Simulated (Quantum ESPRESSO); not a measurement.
## Projected density of states of magnetic MnS2 (Hauerite)

Wanted: the exchange-split electronic structure of MnS2 (Hauerite).

Main program and level: Quantum ESPRESSO 7.5; LDA; plane waves with GBRV 1.5 LDA potentials, no spin-orbit coupling.

## Step 1: The structure

It takes space group Pa-3 (No. 205, cubic). Conventional cell: a = 6.097 Å, b = 6.097 Å, c = 6.097 Å, α = 90.00°, β = 90.00°, γ = 90.00°. Nearest to Mn lie 6 S at 2.59 Å. Nearest to S lie 1 S at 2.09 Å and 3 Mn at 2.59 Å. Farther neighbours and most contacts between anions are not listed.

The cell comes from the Crystallography Open Database.

## Step 2: The magnetic state

This state came out lowest in a comparison of starts that is told elsewhere.

pw.in

```
&CONTROL
  calculation = 'scf'
  prefix = 'pwscf'
  outdir = './tmp'
  pseudo_dir = './pseudo'
  disk_io = 'low'
/
&SYSTEM
  ibrav = 0
  celldm(1) = 8
  nat = 12
  ntyp = 3
  ecutwfc = 40
  ecutrho = 280
  nbnd = 74
  occupations = 'smearing'
  smearing = 'fd'
  degauss = 0.00367493
  nspin = 2
  starting_magnetization(1) = 0.3
  starting_magnetization(2) = -0.3
  starting_magnetization(3) = 0
/
&ELECTRONS
  conv_thr = 2.4d-08
  electron_maxstep = 150
  mixing_beta = 0.3
/
ATOMIC_SPECIES
Mn1    54.9380 mn_lda_v1.5.uspp.F.UPF
Mn2    54.9380 mn_lda_v1.5.uspp.F.UPF
S      32.0600 s_lda_v1.4.uspp.F.UPF
CELL_PARAMETERS alat
   1.4402075227304    0.0000000000000    0.0000000000000
   0.0000000000000    1.4402075227304    0.0000000000000
   0.0000000000000    0.0000000000000    1.4402075227304
ATOMIC_POSITIONS crystal
Mn1     0.0000000000    0.0000000000    0.0000000000
Mn1     0.5000000000    0.0000000000    0.5000000000
Mn2     0.5000000000    0.5000000000    0.0000000000
Mn2     0.0000000000    0.5000000000    0.5000000000
S       0.4012000000    0.4012000000    0.4012000000
S       0.0988000000    0.5988000000    0.9012000000
S       0.9012000000    0.0988000000    0.5988000000
S       0.5988000000    0.9012000000    0.0988000000
S       0.5988000000    0.5988000000    0.5988000000
S       0.9012000000    0.4012000000    0.0988000000
S       0.0988000000    0.9012000000    0.4012000000
S       0.4012000000    0.0988000000    0.9012000000
K_POINTS automatic
4 4 4 0 0 0
```

Run with:

```console
$ OMP_NUM_THREADS=1 mpirun -n 4 pw.x -nk 4 -in pw.in > pw.out
```

The program printed:

```text
Program PWSCF v.7.5 starts

     Message from routine setup:
     using ibrav=0 with symmetry is DISCOURAGED, use correct ibrav instead

     K-points division:     npool     =       4
     Subspace diagonalization in iterative solution of the eigenvalue problem:

     bravais-lattice index     =            0
     lattice parameter (alat)  =       8.0000  a.u.
     unit-cell volume          =    1529.4849 (a.u.)^3
     number of atoms/cell      =           12
     number of atomic types    =            3
     number of electrons       =       108.00
     number of Kohn-Sham states=           74
     kinetic-energy cutoff     =      40.0000  Ry
     charge density cutoff     =     280.0000  Ry
     scf convergence threshold =      2.4E-08
     mixing beta               =       0.3000
     number of iterations used =            8  plain     mixing
     Exchange-correlation=  SLA  PZ   NOGX NOGC
                           (   1   1   0   0   0   0   0)

     celldm(1)=   8.000000  celldm(2)=   0.000000  celldm(3)=   0.000000
     celldm(4)=   0.000000  celldm(5)=   0.000000  celldm(6)=   0.000000

     crystal axes: (cart. coord. in units of alat)
               a(1) = (   1.440208   0.000000   0.000000 )
               a(2) = (   0.000000   1.440208   0.000000 )
               a(3) = (   0.000000   0.000000   1.440208 )

     reciprocal axes: (cart. coord. in units 2 pi/alat)
               b(1) = (  0.694344  0.000000  0.000000 )
               b(2) = (  0.000000  0.694344  0.000000 )
               b(3) = (  0.000000  0.000000  0.694344 )

     PseudoPot. # 1 for Mn read from file:
     mn_lda_v1.5.uspp.F.UPF
     Pseudo is Ultrasoft + core correction, Zval = 15.0

     PseudoPot. # 2 for Mn read from file:
     mn_lda_v1.5.uspp.F.UPF
     Pseudo is Ultrasoft + core correction, Zval = 15.0

     PseudoPot. # 3 for S  read from file:
     s_lda_v1.4.uspp.F.UPF
     Pseudo is Ultrasoft + core correction, Zval =  6.0

     atomic species   valence    mass     pseudopotential
     Mn1              15.00    54.93800     Mn( 1.00)
     Mn2              15.00    54.93800     Mn( 1.00)
     S                 6.00    32.06000     S ( 1.00)

     Starting magnetic structure
     atomic species   magnetization
     Mn1             0.300
     Mn2            -0.300
     S               0.000

      4 Sym. Ops., with inversion, found ( 2 have fractional translation)

   Cartesian axes

     site n.     atom                  positions (alat units)
         1        Mn1    tau(   1) = (   0.0000000   0.0000000   0.0000000  )
         2        Mn1    tau(   2) = (   0.7201038   0.0000000   0.7201038  )
         3        Mn2    tau(   3) = (   0.7201038   0.7201038   0.0000000  )
         4        Mn2    tau(   4) = (   0.0000000   0.7201038   0.7201038  )
         5        S      tau(   5) = (   0.5778113   0.5778113   0.5778113  )
         6        S      tau(   6) = (   0.1422925   0.8623963   1.2979150  )
         7        S      tau(   7) = (   1.2979150   0.1422925   0.8623963  )
         8        S      tau(   8) = (   0.8623963   1.2979150   0.1422925  )
         9        S      tau(   9) = (   0.8623963   0.8623963   0.8623963  )
        10        S      tau(  10) = (   1.2979150   0.5778113   0.1422925  )
        11        S      tau(  11) = (   0.1422925   1.2979150   0.5778113  )
        12        S      tau(  12) = (   0.5778113   0.1422925   1.2979150  )

     number of k points=    30  Fermi-Dirac smearing, width (Ry)=  0.0037
                       cart. coord. in units 2pi/alat
        k(    1) = (   0.0000000   0.0000000   0.0000000), wk =   0.0156250
        k(    2) = (   0.0000000   0.0000000   0.1735861), wk =   0.0312500
        k(    3) = (   0.0000000   0.0000000  -0.3471722), wk =   0.0156250
        k(    4) = (   0.0000000   0.1735861   0.1735861), wk =   0.0625000
        k(    5) = (   0.0000000   0.1735861  -0.3471722), wk =   0.0312500
        [... 25 further k-points ...]

     Dense  grid:   121265 G-vectors     FFT dimensions: (  64,  64,  64)

     Smooth grid:    52299 G-vectors     FFT dimensions: (  48,  48,  48)

     Check: negative core charge=   -0.000027
     Generating pointlists ...
     new r_m :   0.2524 (alat units)  2.0191 (a.u.) for type    1
     new r_m :   0.2524 (alat units)  2.0191 (a.u.) for type    2
     new r_m :   0.2033 (alat units)  1.6266 (a.u.) for type    3

     Initial potential from superposition of free atoms

     starting charge     105.9995, renormalised to     108.0000
     Starting wfcs are   84 randomized atomic wfcs

     Self-consistent Calculation

     iteration #  1     ecut=    40.00 Ry     beta= 0.30
     Davidson diagonalization with overlap
     ethr =  1.00E-02,  avg # of iterations =  4.5

     total energy              =   -1037.26843442 Ry
     estimated scf accuracy    <       1.34054000 Ry

     total magnetization       =    -0.00 Bohr mag/cell
     absolute magnetization    =    17.32 Bohr mag/cell

     iteration #  2     ecut=    40.00 Ry     beta= 0.30
     Davidson diagonalization with overlap
     ethr =  1.24E-03,  avg # of iterations =  2.0

     total energy              =   -1037.59412947 Ry
     estimated scf accuracy    <       0.27816206 Ry

     total magnetization       =    -0.00 Bohr mag/cell
     absolute magnetization    =    16.87 Bohr mag/cell

     [... further iterations left out ...]

     iteration # 11     ecut=    40.00 Ry     beta= 0.30
     Davidson diagonalization with overlap
     ethr =  8.50E-10,  avg # of iterations =  2.4

     negative rho (up, down):  6.017E-04 6.016E-04

     total energy              =   -1037.64436775 Ry
     estimated scf accuracy    <       0.00000014 Ry

     total magnetization       =     0.00 Bohr mag/cell
     absolute magnetization    =    17.51 Bohr mag/cell

     iteration # 12     ecut=    40.00 Ry     beta= 0.30
     Davidson diagonalization with overlap
     ethr =  1.34E-10,  avg # of iterations =  2.1

     negative rho (up, down):  6.011E-04 6.012E-04

     Magnetic moment per site  (integrated on atomic sphere of radius R)
     atom   1 (R=0.252)  charge= 13.2181  magn=  3.9982
     atom   2 (R=0.252)  charge= 13.2181  magn=  3.9982
     atom   3 (R=0.252)  charge= 13.2182  magn= -3.9982
     atom   4 (R=0.252)  charge= 13.2182  magn= -3.9982
     atom   5 (R=0.203)  charge=  3.1298  magn= -0.0202
     atom   6 (R=0.203)  charge=  3.1298  magn= -0.0202
     atom   7 (R=0.203)  charge=  3.1298  magn=  0.0202
     atom   8 (R=0.203)  charge=  3.1298  magn=  0.0202
     atom   9 (R=0.203)  charge=  3.1298  magn= -0.0202
     atom  10 (R=0.203)  charge=  3.1298  magn= -0.0202
     atom  11 (R=0.203)  charge=  3.1298  magn=  0.0202
     atom  12 (R=0.203)  charge=  3.1298  magn=  0.0202

     End of self-consistent calculation

     [... lines left out ...]
     the Fermi energy is     8.5482 ev

!    total energy              =   -1037.64436777 Ry
     estimated scf accuracy    <          6.0E-09 Ry
     smearing contrib. (-TS)   =      -0.00145980 Ry
     internal energy E=F+TS    =   -1037.64290797 Ry

     The total energy is F=E-TS. E is the sum of the following terms:
     one-electron contribution =    -594.40747794 Ry
     hartree contribution      =     335.75915497 Ry
     xc contribution           =    -172.41740199 Ry
     ewald contribution        =    -606.57718300 Ry

     total magnetization       =     0.00 Bohr mag/cell
     absolute magnetization    =    17.51 Bohr mag/cell

     convergence has been achieved in  12 iterations

=------------------------------------------------------------------------------=
   JOB DONE.
=------------------------------------------------------------------------------=
```

The job ended after 4 min (4 MPI ranks of Arm Neoverse V1, shared host; peak memory 1.4 GiB).

Spin moment in the atom's sphere by atom:

| atom | spin moment in the atom's sphere (μB) |
| --- | --- |
| Mn1 | 4.00 |
| Mn2 | 4.00 |
| Mn3 | -4.00 |
| Mn4 | -4.00 |
| S5 | -0.02 |
| S6 | -0.02 |
| S7 | 0.02 |
| S8 | 0.02 |
| S9 | -0.02 |
| S10 | -0.02 |
| S11 | 0.02 |
| S12 | 0.02 |

Read from the output:

- smearing term TS: 0.01986 eV
- magnetization: 0 μB
- absolute magnetization: 17.51 μB
- final state: antiferromagnetic

(Part 1 of 2 ends here.)

[Logs and program files are shortened in this print: banners, set-up blocks, solver, clock and traceback lines can be left out without a mark of their own.]

[Logs are printed without paths, hosts, clocks, repeated set-up lines and the standing remarks that a program may print on its own settings, such as how far it seeks lower states.]

[Hosts, paths, dates, database ids (printed as entryN), source tags and the programs' standing remarks are cut or masked in the printed files.]

[Where a cell is said to come from a database of computed structures, the database is the Materials Project.]
